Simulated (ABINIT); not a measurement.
# GeS (Pnma): bands and cutoff in G0W0 with ABINIT, part 2 of 2

What does each rung of G0W0 on GeS (Pnma) cost, and what does it buy?

ABINIT 10.8.3; PBE and many-body steps on it, plane waves. Known limits of the many-body steps: not at the basis limit; no spin-orbit coupling; coarse k mesh.

So far. Step 3 (Screening, 1×4×2 mesh, 96 bands, screening to 50.9 eV): Local fields lower ε∞ by 13 %. On a Γ-centred mesh this coarse the value itself is usually too large, while a short band sum pulls it down. Step 4 (96 bands, 50.9 eV): The gap on the mesh goes from 1.13 eV to 1.67 eV, a correction of +0.54 eV.

### 6. 117 bands, 67.5 eV

This step: G0W0 on PBE, plane waves, norm-conserving pseudopotentials.

run.abi

```
acell 3*1.0 Angstrom
rprim 
  10.481000000000 0.000000000000 0.000000000000
  0.000000000000 3.646000000000 0.000000000000
  0.000000000000 0.000000000000 4.299000000000
ntypat 2
znucl 32 16
natom 8
typat 1 1 1 1 2 2 2 2
xred 
  0.122100000000 0.250000000000 0.127700000000
  0.377900000000 0.750000000000 0.627700000000
  0.622100000000 0.250000000000 0.372300000000
  0.877900000000 0.750000000000 0.872300000000
  0.849500000000 0.250000000000 0.502300000000
  0.650500000000 0.750000000000 0.002300000000
  0.349500000000 0.250000000000 0.997700000000
  0.150500000000 0.750000000000 0.497700000000
pp_dirpath "pseudos"
pseudos "Ge.upf, S.upf"
ecut 56
ngkpt 1 4 2
nshiftk 1
shiftk 0 0 0
kptopt 1
chksymbreak 0
istwfk *1
occopt 1
irdwfk 1
optdriver 4
nband 117
gwcalctyp 0
ecutsigx 56
symsigma 1
nkptgw 4
kptgw 
  0.0000000000 0.0000000000 0.0000000000
  0.0000000000 0.5000000000 0.0000000000
  0.0000000000 0.0000000000 0.5000000000
  0.0000000000 0.5000000000 0.5000000000
bdgw 
  55 58
  55 58
  55 58
  55 58
ecuteps 2.48
irdscr 1
ppmodel 1
indata_prefix "in"
outdata_prefix "out"
tmpdata_prefix "tmp"
```

The run is started by

```
OMP_NUM_THREADS=1 mpirun -n 4 abinit run.abi > log
```

Numbers of over 12 decimals in the logs are rounded to 6 here.

The log of the run:

```text
.Version 10.8.3 of ABINIT. v10.8.2 released Aug 2026.

 Symmetries : space group Pn m a (# 62); Bravais oP (primitive ortho.)
[... echo of the input left out ...]
== DATASET  1 ==================================================================
-   mpi_nproc: 4, omp_nthreads: 1 (-1 if OMP is not activated)

--- !DatasetInfo
iteration_state: {dtset: 1, }
dimensions: {natom: 8, nkpt: 6, mband: 117, nsppol: 1, nspinor: 1, nspden: 1, mpw: 22228, }
cutoff_energies: {ecut:  56.0, pawecutdg:  -1.0, }
electrons: {nelect:   1.12000000E+02, charge:   0.00000000E+00, occopt:   1.00000000E+00, tsmear:   1.00000000E-02, }

 SIGMA: Calculation of the GW corrections

 Based on a program developped by R.W. Godby, V. Olevano, G. Onida, and L. Reining.
 Incorporated in ABINIT by V. Olevano, G.-M. Rignanese, and M. Torrent.
.Using double precision arithmetic ; gwpc =  8

[... cell and pseudopotentials left out ...]
--------------------------------------------------------------------------------

 ==== K-mesh for the wavefunctions ====
 Number of points in the irreducible wedge :     6
[... list of points left out ...]
 Together with  8 symmetry operations and time-reversal symmetry
 yields     8 points in the full Brillouin Zone.

 ==== Q-mesh for screening function ====
 Number of points in the irreducible wedge :     6
[... list of points left out ...]
 Together with  8 symmetry operations and time-reversal symmetry
 yields     8 points in the full Brillouin Zone.

 vcoul_init : cutoff-mode = AUXILIARY_FUNCTION
 q-points for optical limit:   1
     1)      0.000010    0.000020    0.000030
 setmesh: FFT mesh size selected  =   144x   50x   60
          total number of points  =       432000

 Number of electrons calculated from density =  112.0000; Expected =  112.0000
[...]
matrix elements of self-energy operator (all in [eV])

 Perturbative Calculation

--- !SelfEnergy_ee
iteration_state: {dtset: 1, }
kpoint     : [   0.000,    0.000,    0.000, ]
spin       : 1
KS_gap     :    1.131
QP_gap     :    1.663
Delta_QP_KS:    0.532
data: !SigmaeeData |
     Band     E0 <VxcDFT>   SigX SigC(E0)      Z dSigC/dE  Sig(E)    E-E0       E
       55   4.583 -12.827 -15.348   2.674   0.774  -0.293 -12.709   0.118   4.701
       56   5.423 -13.495 -15.396   2.244   0.779  -0.284 -13.227   0.268   5.691
       57   6.554 -11.375  -7.229  -3.141   0.796  -0.256 -10.575   0.800   7.354
[...]
--- !SelfEnergy_ee
iteration_state: {dtset: 1, }
kpoint     : [   0.000,    0.500,    0.000, ]
spin       : 1
KS_gap     :    2.671
QP_gap     :    3.184
Delta_QP_KS:    0.513
data: !SigmaeeData |
     Band     E0 <VxcDFT>   SigX SigC(E0)      Z dSigC/dE  Sig(E)    E-E0       E
[...]
--- !SelfEnergy_ee
iteration_state: {dtset: 1, }
kpoint     : [   0.000,    0.000,    0.500, ]
spin       : 1
KS_gap     :    1.923
QP_gap     :    2.426
Delta_QP_KS:    0.503
data: !SigmaeeData |
     Band     E0 <VxcDFT>   SigX SigC(E0)      Z dSigC/dE  Sig(E)    E-E0       E
[...]
--- !SelfEnergy_ee
iteration_state: {dtset: 1, }
kpoint     : [   0.000,    0.500,    0.500, ]
spin       : 1
KS_gap     :    4.532
QP_gap     :    5.414
Delta_QP_KS:    0.881
data: !SigmaeeData |
     Band     E0 <VxcDFT>   SigX SigC(E0)      Z dSigC/dE  Sig(E)    E-E0       E
[...]
57   8.580 -11.954  -7.382  -3.374   0.790  -0.266 -11.008   0.946   9.526
       58   8.580 -11.954  -7.382  -3.374   0.790  -0.266 -11.008   0.946   9.526

== END DATASET(S) ==============================================================
================================================================================

 -outvars: echo values of variables after computation  --------
           etotal      0.0000000000E+00
            nband         117
             nkpt           6
          spgroup          62
 [... the other variables as echoed above ...]

 Calculation completed.
```

Wall time 19 s (4 MPI ranks of Arm Neoverse V2, shared host); peak memory 3.6 GiB.

This step gave:

```
G0W0 gap on the mesh                         : 1.663 eV
starting gap on the mesh                     : 1.131 eV
k of the valence top                         : 0, 0, 0
k of the conduction bottom                   : 0, 0, 0
Z at the valence top                         : 0.779
Z at the conduction bottom                   : 0.796
least direct G0W0 gap on the computed points : 1.663 eV
```

Against G0W0 in ABINIT (1×4×2 mesh, 96 bands, screening to 50.9 eV, Godby-Needs plasmon pole), the gap moves by −0.009 eV.

### 7. Screening, 1×4×2 mesh, 150 bands, screening to 89.8 eV

This step: RPA screening on PBE, plane waves, norm-conserving pseudopotentials.

run.abi, as its differences from that of step 6:

```diff
@@ -29,21 +29,8 @@
 irdwfk 1
-optdriver 4
-nband 117
-gwcalctyp 0
-ecutsigx 56
-symsigma 1
-nkptgw 4
-kptgw 
-  0.0000000000 0.0000000000 0.0000000000
-  0.0000000000 0.5000000000 0.0000000000
-  0.0000000000 0.0000000000 0.5000000000
-  0.0000000000 0.5000000000 0.5000000000
-bdgw 
-  55 58
-  55 58
-  55 58
-  55 58
-ecuteps 2.48
-irdscr 1
-ppmodel 1
+optdriver 3
+nband 150
+ecuteps 3.3
+inclvkb 2
+awtr 1
+symchi 1
 indata_prefix "in"
```

The log of the run:

```text
.Version 10.8.3 of ABINIT. v10.8.2 released Aug 2026.

 Symmetries : space group Pn m a (# 62); Bravais oP (primitive ortho.)
[... echo of the input left out ...]
== DATASET  1 ==================================================================
-   mpi_nproc: 4, omp_nthreads: 1 (-1 if OMP is not activated)

--- !DatasetInfo
iteration_state: {dtset: 1, }
dimensions: {natom: 8, nkpt: 6, mband: 150, nsppol: 1, nspinor: 1, nspden: 1, mpw: 22228, }
cutoff_energies: {ecut:  56.0, pawecutdg:  -1.0, }
[...]
--------------------------------------------------------------------------------
[... chi0 elements left out ...]
 For q-point:  0.000010 0.000020 0.000030
  dielectric constant =  11.8558
  dielectric constant without local fields =  13.7423

  Average fulfillment of the sum rule on Im[epsilon] for q-point    1 :     30.05  [%]
[... wings left out ...]
  q-point number  2        q = ( 0.000000, 0.250000, 0.000000) [r.l.u.]
--------------------------------------------------------------------------------
[... chi0 elements left out ...]
  Average fulfillment of the sum rule on Im[epsilon] for q-point    2 :     31.62  [%]

 [... 4 further q-points ...]
```

Run time: 3.9 min. Hardware: 4 MPI ranks; peak memory 4.6 GiB.

This step gave:

```yaml
eps_infinity_with_local_fields_on_this_mesh_along_the_program_s_q_direction: 11.86
the_same_without_local_fields: 13.74
plasma_frequency: 30.66 eV
plane_waves_in_the_screening_matrix: 319
```

### 8. 150 bands, 89.8 eV

This step: G0W0 on PBE, plane waves, norm-conserving pseudopotentials.

run.abi, as its differences from that of step 7:

```diff
@@ -29,8 +29,21 @@
 irdwfk 1
-optdriver 3
+optdriver 4
 nband 150
+gwcalctyp 0
+ecutsigx 56
+symsigma 1
+nkptgw 4
+kptgw 
+  0.0000000000 0.0000000000 0.0000000000
+  0.0000000000 0.5000000000 0.0000000000
+  0.0000000000 0.0000000000 0.5000000000
+  0.0000000000 0.5000000000 0.5000000000
+bdgw 
+  55 58
+  55 58
+  55 58
+  55 58
 ecuteps 3.3
-inclvkb 2
-awtr 1
-symchi 1
+irdscr 1
+ppmodel 1
 indata_prefix "in"
```

The log of the run:

```text
.Version 10.8.3 of ABINIT. v10.8.2 released Aug 2026.

 Symmetries : space group Pn m a (# 62); Bravais oP (primitive ortho.)
[... echo of the input left out ...]
== DATASET  1 ==================================================================
-   mpi_nproc: 4, omp_nthreads: 1 (-1 if OMP is not activated)

--- !DatasetInfo
iteration_state: {dtset: 1, }
dimensions: {natom: 8, nkpt: 6, mband: 150, nsppol: 1, nspinor: 1, nspden: 1, mpw: 22228, }
cutoff_energies: {ecut:  56.0, pawecutdg:  -1.0, }
[...]
Band     E0 <VxcDFT>   SigX SigC(E0)      Z dSigC/dE  Sig(E)    E-E0       E
[...]
57   8.580 -11.954  -7.382  -3.693   0.786  -0.272 -11.264   0.691   9.271
       58   8.580 -11.954  -7.382  -3.693   0.786  -0.272 -11.264   0.691   9.271

== END DATASET(S) ==============================================================
================================================================================

 -outvars: echo values of variables after computation  --------
           etotal      0.0000000000E+00
            nband         150
             nkpt           6
          spgroup          62
 [... the other variables as echoed above ...]

 Calculation completed.
```

It took 29 s on 4 MPI ranks; peak memory 3.9 GiB.

This step gave:

* G0W0 gap on the mesh: 1.650 eV
* starting gap on the mesh: 1.131 eV
* k of the valence top: 0, 0, 0
* k of the conduction bottom: 0, 0, 0
* least direct G0W0 gap on the computed points: 1.650 eV

Against G0W0 in ABINIT (1×4×2 mesh, 117 bands, screening to 67.5 eV, Godby-Needs plasmon pole), the gap moves by −0.013 eV.

### 9. Screening, 1×4×2 mesh, 196 bands, screening to 116.7 eV

This step: RPA screening on PBE, plane waves, norm-conserving pseudopotentials.

run.abi, as its differences from that of step 8:

```diff
@@ -29,21 +29,8 @@
 irdwfk 1
-optdriver 4
-nband 150
-gwcalctyp 0
-ecutsigx 56
-symsigma 1
-nkptgw 4
-kptgw 
-  0.0000000000 0.0000000000 0.0000000000
-  0.0000000000 0.5000000000 0.0000000000
-  0.0000000000 0.0000000000 0.5000000000
-  0.0000000000 0.5000000000 0.5000000000
-bdgw 
-  55 58
-  55 58
-  55 58
-  55 58
-ecuteps 3.3
-irdscr 1
-ppmodel 1
+optdriver 3
+nband 196
+ecuteps 4.29
+inclvkb 2
+awtr 1
+symchi 1
 indata_prefix "in"
```

The log of the run:

```text
.Version 10.8.3 of ABINIT. v10.8.2 released Aug 2026.

 Symmetries : space group Pn m a (# 62); Bravais oP (primitive ortho.)
[... echo of the input left out ...]
== DATASET  1 ==================================================================
-   mpi_nproc: 4, omp_nthreads: 1 (-1 if OMP is not activated)

--- !DatasetInfo
iteration_state: {dtset: 1, }
dimensions: {natom: 8, nkpt: 6, mband: 196, nsppol: 1, nspinor: 1, nspden: 1, mpw: 22228, }
cutoff_energies: {ecut:  56.0, pawecutdg:  -1.0, }
[...]
--------------------------------------------------------------------------------
[... chi0 elements left out ...]
 For q-point:  0.000010 0.000020 0.000030
  dielectric constant =  11.8692
  dielectric constant without local fields =  13.7500

  Average fulfillment of the sum rule on Im[epsilon] for q-point    1 :     34.30  [%]
[... wings left out ...]
  q-point number  2        q = ( 0.000000, 0.250000, 0.000000) [r.l.u.]
--------------------------------------------------------------------------------
[... chi0 elements left out ...]
  Average fulfillment of the sum rule on Im[epsilon] for q-point    2 :     35.53  [%]

 [... 4 further q-points ...]
```

Run time: 7 min. Hardware: 4 MPI ranks; peak memory 5.1 GiB; 28 min of CPU time.

This step gave:

```yaml
eps_infinity_with_local_fields_on_this_mesh_along_the_program_s_q_direction: 11.87
the_same_without_local_fields: 13.75
plasma_frequency: 30.66 eV
plane_waves_in_the_screening_matrix: 463
```

### 10. 196 bands, 116.7 eV

This step: G0W0 on PBE, plane waves, norm-conserving pseudopotentials.

run.abi, as its differences from that of step 9:

```diff
@@ -29,8 +29,21 @@
 irdwfk 1
-optdriver 3
+optdriver 4
 nband 196
+gwcalctyp 0
+ecutsigx 56
+symsigma 1
+nkptgw 4
+kptgw 
+  0.0000000000 0.0000000000 0.0000000000
+  0.0000000000 0.5000000000 0.0000000000
+  0.0000000000 0.0000000000 0.5000000000
+  0.0000000000 0.5000000000 0.5000000000
+bdgw 
+  55 58
+  55 58
+  55 58
+  55 58
 ecuteps 4.29
-inclvkb 2
-awtr 1
-symchi 1
+irdscr 1
+ppmodel 1
 indata_prefix "in"
```

The log of the run:

```text
.Version 10.8.3 of ABINIT. v10.8.2 released Aug 2026.

 Symmetries : space group Pn m a (# 62); Bravais oP (primitive ortho.)
[... echo of the input left out ...]
== DATASET  1 ==================================================================
-   mpi_nproc: 4, omp_nthreads: 1 (-1 if OMP is not activated)

--- !DatasetInfo
iteration_state: {dtset: 1, }
dimensions: {natom: 8, nkpt: 6, mband: 196, nsppol: 1, nspinor: 1, nspden: 1, mpw: 22228, }
cutoff_energies: {ecut:  56.0, pawecutdg:  -1.0, }
[...]
Band     E0 <VxcDFT>   SigX SigC(E0)      Z dSigC/dE  Sig(E)    E-E0       E
[...]
57   8.580 -11.954  -7.382  -3.946   0.785  -0.274 -11.463   0.491   9.071
       58   8.580 -11.954  -7.382  -3.946   0.785  -0.274 -11.463   0.491   9.071

== END DATASET(S) ==============================================================
================================================================================

 -outvars: echo values of variables after computation  --------
           etotal      0.0000000000E+00
            nband         196
             nkpt           6
          spgroup          62
 [... the other variables as echoed above ...]

 Calculation completed.
```

The job ended after 56 s (4 MPI ranks; peak memory 4.1 GiB).

This step gave:

* G0W0 gap on the mesh: 1.662 eV
* starting gap on the mesh: 1.131 eV
* k of the valence top: 0, 0, 0
* k of the conduction bottom: 0, 0, 0
* least direct G0W0 gap on the computed points: 1.662 eV

Against G0W0 in ABINIT (1×4×2 mesh, 150 bands, screening to 89.8 eV, Godby-Needs plasmon pole), the gap moves by +0.012 eV.

### 11. Screening, 1×4×2 mesh, 260 bands, screening to 149.7 eV

This step: RPA screening on PBE, plane waves, norm-conserving pseudopotentials.

run.abi, as its differences from that of step 10:

```diff
@@ -29,21 +29,8 @@
 irdwfk 1
-optdriver 4
-nband 196
-gwcalctyp 0
-ecutsigx 56
-symsigma 1
-nkptgw 4
-kptgw 
-  0.0000000000 0.0000000000 0.0000000000
-  0.0000000000 0.5000000000 0.0000000000
-  0.0000000000 0.0000000000 0.5000000000
-  0.0000000000 0.5000000000 0.5000000000
-bdgw 
-  55 58
-  55 58
-  55 58
-  55 58
-ecuteps 4.29
-irdscr 1
-ppmodel 1
+optdriver 3
+nband 260
+ecuteps 5.5
+inclvkb 2
+awtr 1
+symchi 1
 indata_prefix "in"
```

The log of the run:

```text
.Version 10.8.3 of ABINIT. v10.8.2 released Aug 2026.

 Symmetries : space group Pn m a (# 62); Bravais oP (primitive ortho.)
[... echo of the input left out ...]
== DATASET  1 ==================================================================
-   mpi_nproc: 4, omp_nthreads: 1 (-1 if OMP is not activated)

--- !DatasetInfo
iteration_state: {dtset: 1, }
dimensions: {natom: 8, nkpt: 6, mband: 260, nsppol: 1, nspinor: 1, nspden: 1, mpw: 22228, }
cutoff_energies: {ecut:  56.0, pawecutdg:  -1.0, }
[...]
--------------------------------------------------------------------------------
[... chi0 elements left out ...]
 For q-point:  0.000010 0.000020 0.000030
  dielectric constant =  11.8703
  dielectric constant without local fields =  13.7574

  Average fulfillment of the sum rule on Im[epsilon] for q-point    1 :     39.07  [%]
[... wings left out ...]
  q-point number  2        q = ( 0.000000, 0.250000, 0.000000) [r.l.u.]
--------------------------------------------------------------------------------
[... chi0 elements left out ...]
  Average fulfillment of the sum rule on Im[epsilon] for q-point    2 :     40.16  [%]

 [... 4 further q-points ...]
```

Elapsed: 11 min, on 4 MPI ranks; peak memory 6 GiB; 44 min of CPU time.

This step gave:

```
ε∞ with local fields, on this mesh, along the program's q direction : 11.87
the same without local fields                                       : 13.76
plasma frequency                                                    : 30.66 eV
plane waves in the screening matrix                                 : 695
```

### 12. 260 bands, 149.7 eV

This step: G0W0 on PBE, plane waves, norm-conserving pseudopotentials.

run.abi, as its differences from that of step 11:

```diff
@@ -29,8 +29,21 @@
 irdwfk 1
-optdriver 3
+optdriver 4
 nband 260
+gwcalctyp 0
+ecutsigx 56
+symsigma 1
+nkptgw 4
+kptgw 
+  0.0000000000 0.0000000000 0.0000000000
+  0.0000000000 0.5000000000 0.0000000000
+  0.0000000000 0.0000000000 0.5000000000
+  0.0000000000 0.5000000000 0.5000000000
+bdgw 
+  55 58
+  55 58
+  55 58
+  55 58
 ecuteps 5.5
-inclvkb 2
-awtr 1
-symchi 1
+irdscr 1
+ppmodel 1
 indata_prefix "in"
```

The log of the run:

```text
.Version 10.8.3 of ABINIT. v10.8.2 released Aug 2026.

 Symmetries : space group Pn m a (# 62); Bravais oP (primitive ortho.)
[... echo of the input left out ...]
== DATASET  1 ==================================================================
-   mpi_nproc: 4, omp_nthreads: 1 (-1 if OMP is not activated)

--- !DatasetInfo
iteration_state: {dtset: 1, }
dimensions: {natom: 8, nkpt: 6, mband: 260, nsppol: 1, nspinor: 1, nspden: 1, mpw: 22228, }
cutoff_energies: {ecut:  56.0, pawecutdg:  -1.0, }
[...]
Band     E0 <VxcDFT>   SigX SigC(E0)      Z dSigC/dE  Sig(E)    E-E0       E
[...]
57   8.580 -11.954  -7.382  -4.142   0.784  -0.275 -11.617   0.337   8.918
       58   8.580 -11.954  -7.382  -4.142   0.784  -0.275 -11.617   0.337   8.918

== END DATASET(S) ==============================================================
================================================================================

 -outvars: echo values of variables after computation  --------
           etotal      0.0000000000E+00
            nband         260
             nkpt           6
          spgroup          62
 [... the other variables as echoed above ...]

 Calculation completed.
```

It took 2.2 min on 4 MPI ranks; peak memory 4.6 GiB.

Numbers from this step:

```yaml
g0w0_gap_on_the_mesh: 1.686 eV
starting_gap_on_the_mesh: 1.131 eV
k_of_the_valence_top: 0, 0, 0
k_of_the_conduction_bottom: 0, 0, 0
least_direct_g0w0_gap_on_the_computed_points: 1.686 eV
```

Against G0W0 in ABINIT (1×4×2 mesh, 196 bands, screening to 116.7 eV, Godby-Needs plasmon pole), the gap moves by +0.024 eV.

### 13. The runs together

Times are wall times on 4 MPI ranks of Arm Neoverse V2, shared host, good to a factor of about two. A run's time includes the screening step that it read.

```csv
run,mesh,bands,screening cutoff (eV),DFT gap (eV),gap on the mesh (eV),direct (eV),ε∞ used,time
"96 bands, 50.9 eV",1×4×2,96,50.9,1.131,1.672,1.672,11.98,1.9 min
"117 bands, 67.5 eV",1×4×2,117,67.5,1.131,1.663,1.663,11.87,2.8 min
"150 bands, 89.8 eV",1×4×2,150,89.8,1.131,1.650,1.650,11.86,4.4 min
"196 bands, 116.7 eV",1×4×2,196,116.7,1.131,1.662,1.662,11.87,8 min
"260 bands, 149.7 eV",1×4×2,260,149.7,1.131,1.686,1.686,11.87,13 min
```

### 14. Summary of results

```
96 bands, 50.9 eV   : 1.672 eV
117 bands, 67.5 eV  : 1.663 eV
150 bands, 89.8 eV  : 1.650 eV
196 bands, 116.7 eV : 1.662 eV
260 bands, 149.7 eV : 1.686 eV
known limits        : not at the basis limit; no spin-orbit coupling; coarse k mesh
```

**Reading.** From the first rung to the last the gap moves by +0.01 eV for 7.1 times the time. The steps are not yet shrinking, so no limit is drawn. The 1×4×2 mesh is coarse for this cell, which bears on the long-range parts of exchange and screening. The many-body steps are scalar-relativistic: spin-orbit coupling is not in them.

[Paths, hosts, dates, memory and timing lines, banners, echoed tables and standing remarks are left out of the program output.]

[Logs are printed without paths, hosts, clocks, repeated set-up lines and the standing remarks that a program may print on its own settings, such as how far it seeks lower states.]

[Runs of the session that timed out or met a known fault of the program may be left out.]

[Hosts, paths, dates, database ids (printed as entryN), source tags and the programs' standing remarks are cut or masked in the printed files.]

[G0W0 gaps are taken among the corrected bands and points alone; a level outside them can change the order at an edge.]

[Where the unnamed code stands beside ABINIT at settings called matched, ABINIT's density can come from a denser mesh and the files from another edition; pairs whose starting gaps differed by over 0.03 eV were left out, so agreement reads better than it is.]
